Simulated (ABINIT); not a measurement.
# Ca2Sn (Fm-3m): G0W0 with ABINIT, start to end, part 2 of 2

Aim: the G0W0 gap of Ca2Sn (Fm-3m) on PBEsol, step by step.

ABINIT 10.8.3; PBEsol and many-body steps on it, plane waves. Known limits of the many-body steps: not at the basis limit; exchange with frozen shells missing; mesh may overstate the screening; no spin-orbit coupling; coarse k mesh.

So far. Step 2 (Ground state): The gap is indirect, with the least direct gap 0.06 eV higher. Step 3 (Empty states on the mesh, 2×2×2 mesh, 67 bands): On this mesh the gap is 0.631 eV.

## 4. Screening, 2×2×2 mesh, 61 bands, screening to 87.1 eV

The RPA dielectric matrix is built and inverted for each q.

This step: RPA screening on PBEsol, plane waves, norm-conserving pseudopotentials.

Input file run.abi:

```
acell 3*1.0 Angstrom
rprim 
  0.000000000000 3.780530860000 3.780530860000
  3.780530860000 0.000000000000 3.780530860000
  3.780530860000 3.780530860000 0.000000000000
ntypat 2
znucl 20 50
natom 3
typat 1 1 2
xred 
  0.750000000000 0.750000000000 0.750000000000
  0.250000000000 0.250000000000 0.250000000000
  0.000000000000 0.000000000000 0.000000000000
pp_dirpath "pseudos"
pseudos "Ca.upf, Sn.upf"
ecut 32
ngkpt 2 2 2
nshiftk 1
shiftk 0 0 0
kptopt 1
chksymbreak 0
istwfk *1
occopt 1
irdwfk 1
optdriver 3
nband 61
ecuteps 3.2
inclvkb 2
awtr 1
symchi 1
indata_prefix "in"
outdata_prefix "out"
tmpdata_prefix "tmp"
```

The run is started by

```console
$ OMP_NUM_THREADS=1 mpirun -n 4 abinit run.abi > log
```

Numbers of over 12 decimals in the logs are rounded to 6 here.

Output:

```text
.Version 10.8.3 of ABINIT. v10.8.2 released Aug 2026.

 Symmetries : space group Fm -3 m (#225); Bravais cF (face-center cubic)
[... echo of the input left out ...]
== DATASET  1 ==================================================================
-   mpi_nproc: 4, omp_nthreads: 1 (-1 if OMP is not activated)

--- !DatasetInfo
iteration_state: {dtset: 1, }
dimensions: {natom: 3, nkpt: 3, mband: 61, nsppol: 1, nspinor: 1, nspden: 1, mpw: 6346, }
cutoff_energies: {ecut:  32.0, pawecutdg:  -1.0, }
electrons: {nelect:   3.40000000E+01, charge:   0.00000000E+00, occopt:   1.00000000E+00, tsmear:   1.00000000E-02, }

 SCREENING: Calculation of the susceptibility and dielectric matrices

 Based on a program developped by R.W. Godby, V. Olevano, G. Onida, and L. Reining.
 Incorporated in ABINIT by V. Olevano, G.-M. Rignanese, and M. Torrent.
.Using double precision arithmetic ; gwpc =  8

[... cell and pseudopotentials left out ...]
--------------------------------------------------------------------------------

 ==== K-mesh for the wavefunctions ====
 Number of points in the irreducible wedge :     3
[... list of points left out ...]
 Together with 48 symmetry operations and time-reversal symmetry
 yields     8 points in the full Brillouin Zone.

 ==== Q-mesh for the screening function ====
 Number of points in the irreducible wedge :     3
[... list of points left out ...]
 Together with 48 symmetry operations and time-reversal symmetry
 yields     8 points in the full Brillouin Zone.

 setmesh: FFT mesh size selected  =    36x   36x   36
          total number of points  =        46656

 vcoul_init : cutoff-mode = AUXILIARY_FUNCTION
 q-points for optical limit:   1
     1)      0.000010    0.000020    0.000030

- screening: taking advantage of time-reversal symmetry
- Maximum band index for partially occupied states nbvw = 17
- Remaining bands to be divided among processors   nbcw = 44
- Number of bands treated by each node ~11

 Number of electrons calculated from density =   34.0000; Expected =   34.0000
 average of density, n =  0.046622
 r_s =    1.7236
 omega_plasma =   20.8282 [eV]

 calculating chi0 at frequencies [eV] :
  1    0.000000E+00    0.000000E+00
  2    0.000000E+00    2.082824E+01

--------------------------------------------------------------------------------
  q-point number  1        q = ( 0.000000, 0.000000, 0.000000) [r.l.u.]
--------------------------------------------------------------------------------
[... chi0 elements left out ...]
 For q-point:  0.000010 0.000020 0.000030
  dielectric constant =  46.7184
  dielectric constant without local fields =  60.3785

  Average fulfillment of the sum rule on Im[epsilon] for q-point    1 :     43.71  [%]
[... wings left out ...]
  q-point number  2        q = ( 0.500000, 0.000000, 0.000000) [r.l.u.]
--------------------------------------------------------------------------------
[... chi0 elements left out ...]
  Average fulfillment of the sum rule on Im[epsilon] for q-point    2 :     50.73  [%]

 [... 1 further q-points ...]
```

It took 6.5 s on 4 MPI ranks of Arm Neoverse V1, shared host; peak memory 0.71 GiB; 26 s of CPU time.

Numbers from this step:

* ε∞ with local fields, on this mesh, along the program's q direction: 46.72
* the same without local fields: 60.38
* plasma frequency: 20.83 eV
* plane waves in the screening matrix: 181

Local fields lower ε∞ by 23 %. On a Γ-centred mesh this coarse the value itself is usually too large, while a short band sum pulls it down.

## 5. Self-energy, 2×2×2 mesh, 61 bands, screening to 87.1 eV

The self-energy is evaluated for the states that the input lists, and the levels follow from it, in one-shot runs by the linearised quasiparticle equation.

This step: G0W0 on PBEsol, plane waves, norm-conserving pseudopotentials.

Changes to run.abi since step 4:

```diff
@@ -24,8 +24,19 @@
 irdwfk 1
-optdriver 3
+optdriver 4
 nband 61
+gwcalctyp 0
+ecutsigx 32
+symsigma 1
+nkptgw 3
+kptgw 
+  0.5000000000 0.0000000000 0.0000000000
+  0.5000000000 0.5000000000 0.0000000000
+  0.0000000000 0.0000000000 0.0000000000
+bdgw 
+  16 19
+  16 19
+  15 20
 ecuteps 3.2
-inclvkb 2
-awtr 1
-symchi 1
+irdscr 1
+ppmodel 1
 indata_prefix "in"
```

Output:

```text
.Version 10.8.3 of ABINIT. v10.8.2 released Aug 2026.

 Symmetries : space group Fm -3 m (#225); Bravais cF (face-center cubic)
[... echo of the input left out ...]
== DATASET  1 ==================================================================
-   mpi_nproc: 4, omp_nthreads: 1 (-1 if OMP is not activated)

--- !DatasetInfo
iteration_state: {dtset: 1, }
dimensions: {natom: 3, nkpt: 3, mband: 61, nsppol: 1, nspinor: 1, nspden: 1, mpw: 6346, }
cutoff_energies: {ecut:  32.0, pawecutdg:  -1.0, }
electrons: {nelect:   3.40000000E+01, charge:   0.00000000E+00, occopt:   1.00000000E+00, tsmear:   1.00000000E-02, }

 SIGMA: Calculation of the GW corrections

 Based on a program developped by R.W. Godby, V. Olevano, G. Onida, and L. Reining.
 Incorporated in ABINIT by V. Olevano, G.-M. Rignanese, and M. Torrent.
.Using double precision arithmetic ; gwpc =  8

[... cell and pseudopotentials left out ...]
--------------------------------------------------------------------------------

 ==== K-mesh for the wavefunctions ====
 Number of points in the irreducible wedge :     3
[... list of points left out ...]
 Together with 48 symmetry operations and time-reversal symmetry
 yields     8 points in the full Brillouin Zone.

 ==== Q-mesh for screening function ====
 Number of points in the irreducible wedge :     3
[... list of points left out ...]
 Together with 48 symmetry operations and time-reversal symmetry
 yields     8 points in the full Brillouin Zone.

 vcoul_init : cutoff-mode = AUXILIARY_FUNCTION
 q-points for optical limit:   1
     1)      0.000010    0.000020    0.000030
 setmesh: FFT mesh size selected  =    54x   54x   54
          total number of points  =       157464

 Number of electrons calculated from density =   34.0000; Expected =   34.0000
 average of density, n =  0.046622
 r_s =    1.7236
 omega_plasma =   20.8282 [eV]

 === KS Band Gaps ===
  >>>> For spin  1
   Minimum direct gap =   0.6951 [eV], located at k-point      :   0.5000  0.5000  0.0000
   Fundamental gap    =   0.6314 [eV], Top of valence bands at :   0.5000  0.0000  0.0000
                                       Bottom of conduction at :   0.5000  0.5000  0.0000
 SIGMA fundamental parameters:
 PLASMON POLE MODEL  1
 number of plane-waves for SigmaX                 6231
 number of plane-waves for SigmaC and W            181
 number of plane-waves for wavefunctions          6231
 number of bands                                    61
 number of independent spin polarizations            1
 number of spinorial components                      1
 number of k-points in IBZ                           3
 number of q-points in IBZ                           3
 number of symmetry operations                      48
 number of k-points in BZ                            8
 number of q-points in BZ                            8
 number of frequencies for dSigma/dE                 9
 frequency step for dSigma/dE [eV]                0.25
 number of omega for Sigma on real axis              0
 max omega for Sigma on real axis  [eV]           0.00
 zcut for avoiding poles [eV]                     0.10

 EPSILON^-1 parameters (SCR file):
 dimension of the eps^-1 matrix on file            181
 dimension of the eps^-1 matrix used               181
 number of plane-waves for wavefunctions          6231
 number of bands                                    61
 number of q-points in IBZ                           3
 number of frequencies                               2
 number of real frequencies                          1
 number of imag frequencies                          1

 matrix elements of self-energy operator (all in [eV])

 Perturbative Calculation

--- !SelfEnergy_ee
iteration_state: {dtset: 1, }
kpoint     : [   0.500,    0.000,    0.000, ]
spin       : 1
KS_gap     :    2.299
QP_gap     :    3.273
Delta_QP_KS:    0.974
data: !SigmaeeData |
     Band     E0 <VxcDFT>   SigX SigC(E0)      Z dSigC/dE  Sig(E)    E-E0       E
       16   3.441 -10.359 -11.638   1.416   0.778  -0.285 -10.253   0.107   3.548
       17   3.441 -10.359 -11.638   1.416   0.778  -0.285 -10.253   0.107   3.548
       18   5.741 -10.260  -4.940  -3.912   0.768  -0.303  -9.179   1.080   6.821
       19   5.741 -10.260  -4.940  -3.912   0.768  -0.303  -9.179   1.080   6.821

--- !SelfEnergy_ee
iteration_state: {dtset: 1, }
kpoint     : [   0.500,    0.500,    0.000, ]
spin       : 1
KS_gap     :    0.695
QP_gap     :    1.347
Delta_QP_KS:    0.651
data: !SigmaeeData |
     Band     E0 <VxcDFT>   SigX SigC(E0)      Z dSigC/dE  Sig(E)    E-E0       E
       16   3.378  -9.815 -11.513   1.554   0.776  -0.289  -9.927  -0.112   3.266
       17   3.378  -9.815 -11.513   1.554   0.776  -0.289  -9.927  -0.112   3.266
       18   4.073  -7.706  -3.683  -3.333   0.782  -0.279  -7.167   0.540   4.612
       19   4.956  -9.990  -4.968  -3.718   0.769  -0.300  -8.988   1.002   5.958

--- !SelfEnergy_ee
iteration_state: {dtset: 1, }
kpoint     : [   0.000,    0.000,    0.000, ]
spin       : 1
KS_gap     :    1.830
QP_gap     :    2.143
Delta_QP_KS:    0.313
data: !SigmaeeData |
     Band     E0 <VxcDFT>   SigX SigC(E0)      Z dSigC/dE  Sig(E)    E-E0       E
       15   3.235 -10.307 -11.359   1.300   0.770  -0.298 -10.116   0.191   3.426
       16   3.235 -10.307 -11.359   1.300   0.770  -0.298 -10.116   0.191   3.426
       17   3.235 -10.307 -11.359   1.300   0.770  -0.298 -10.116   0.191   3.426
       18   5.065  -8.503  -4.506  -3.356   0.785  -0.274  -8.000   0.504   5.569
       19   5.329 -11.390  -5.593  -3.989   0.758  -0.319 -10.019   1.371   6.700
       20   5.329 -11.390  -5.593  -3.989   0.758  -0.319 -10.019   1.371   6.700

 New Fermi energy :        1.499388E-01 Ha ,    4.080042E+00 eV

 === QP Band Gaps ===
  >>>> For spin  1
   Minimum direct gap =   1.3465 [eV], located at k-point      :   0.5000  0.5000  0.0000
   Fundamental gap    =   1.0643 [eV], Top of valence bands at :   0.5000  0.0000  0.0000
                                       Bottom of conduction at :   0.5000  0.5000  0.0000

== END DATASET(S) ==============================================================
================================================================================

 -outvars: echo values of variables after computation  --------
           etotal      0.0000000000E+00
            nband          61
             nkpt           3
          spgroup         225
 [... the other variables as echoed above ...]

 Calculation completed.
```

Run time: 5.7 s. Hardware: 4 MPI ranks; peak memory 0.79 GiB.

Numbers from this step:

```yaml
g0w0_gap_on_the_points_computed: 1.064 eV
starting_gap_on_the_mesh: 0.6313 eV
k_of_the_valence_top: 0.5, 0, 0
k_of_the_conduction_bottom: 0.5, 0.5, 0
z_at_the_valence_top: 0.778
z_at_the_conduction_bottom: 0.782
least_direct_g0w0_gap_on_the_computed_points: 1.346 eV
```

The gap on the mesh goes from 0.63 eV to 1.06 eV, a correction of +0.43 eV.

Limits: finite bands, cutoff and mesh; exchange with frozen shells missing; no spin-orbit coupling; coarse k mesh. v1 is the top filled band, c1 the lowest empty one. The levels before and after the correction (eV, zero at the valence-band top of each column):

```csv
,conduction bottom,valence top
Kohn-Sham,0.63,0.00
G0W0,1.06,0.00
```

```
                       level  energy (eV)
Kohn-Sham    (0.5 0 0) v2-v1        0.000
Kohn-Sham    (0.5 0 0) c1-c2        2.299
Kohn-Sham  (0.5 0.5 0) v2-v1       -0.064
Kohn-Sham     (0.5 0.5 0) c1        0.631
Kohn-Sham     (0.5 0.5 0) c2        1.515
     G0W0    (0.5 0 0) v2-v1        0.000
     G0W0    (0.5 0 0) c1-c2        3.273
     G0W0  (0.5 0.5 0) v2-v1       -0.282
     G0W0     (0.5 0.5 0) c1        1.064
     G0W0     (0.5 0.5 0) c2        2.410
```

## 6. Where the time went

Times are wall times on 4 MPI ranks of Arm Neoverse V1, shared host. The host was busy with other work, so they are no guide to cost.

```csv
step,time,share,memory (GiB)
ground state,40 s,59 %,0.41
empty states on the mesh,15 s,23 %,0.31
screening,6.5 s,10 %,0.71
self-energy,5.7 s,8 %,0.79
```

## 7. Summary of results

```yaml
pbesol_gap: 0.63 eV, indirect
g0w0_gap_on_the_mesh: 1.06 eV
gw_settings: 2×2×2 mesh, 61 bands, screening to 87.1 eV, Godby-Needs plasmon pole
known_limits: not at the basis limit; exchange with frozen shells missing; mesh may overstate the screening; no spin-orbit coupling; coarse k mesh
```

What this shows: G0W0 moves the gap on the mesh from 0.63 eV to 1.06 eV (+0.43 eV), with Z of 0.78 and 0.78 at the edges. Local fields lower the RPA ε∞ on this mesh from 60.38 to 46.72; a Γ-centred mesh this coarse tends to raise both, most where the direct gap is narrow, while a short band sum lowers them. The dearest step here is «ground state». Bands and cutoff are finite, so the gap is not at the basis limit. The miss can reach some tenths of an eV and take either sign; the mesh is an error of its own. The 2×2×2 mesh is coarse for this cell, which bears on the long-range parts of exchange and screening. The norm-conserving file of at least one element keeps a d shell over frozen s and p shells of the same row. Exchange with those shells is missing from the self-energy, an error of 0.3 to 0.9 eV in cases checked, whose sign depends on which edge lies on those atoms. The RPA ε∞ on this mesh reaches over 25; with a narrow direct gap a coarse mesh can overstate it, and the correction is then too small. The many-body steps are scalar-relativistic: spin-orbit coupling is not in them.

[Paths, hosts, dates, memory and timing lines, banners, echoed tables and standing remarks are left out of the program output.]

[Logs are printed without paths, hosts, clocks, repeated set-up lines and the standing remarks that a program may print on its own settings, such as how far it seeks lower states.]

[Runs of the session that timed out or met a known fault of the program may be left out.]

[Hosts, paths, dates, database ids (printed as entryN), source tags and the programs' standing remarks are cut or masked in the printed files.]

[G0W0 gaps are taken among the corrected bands and points alone; a level outside them can change the order at an edge.]

[Where the unnamed code stands beside ABINIT at settings called matched, ABINIT's density can come from a denser mesh and the files from another edition; pairs whose starting gaps differed by over 0.03 eV were left out, so agreement reads better than it is.]
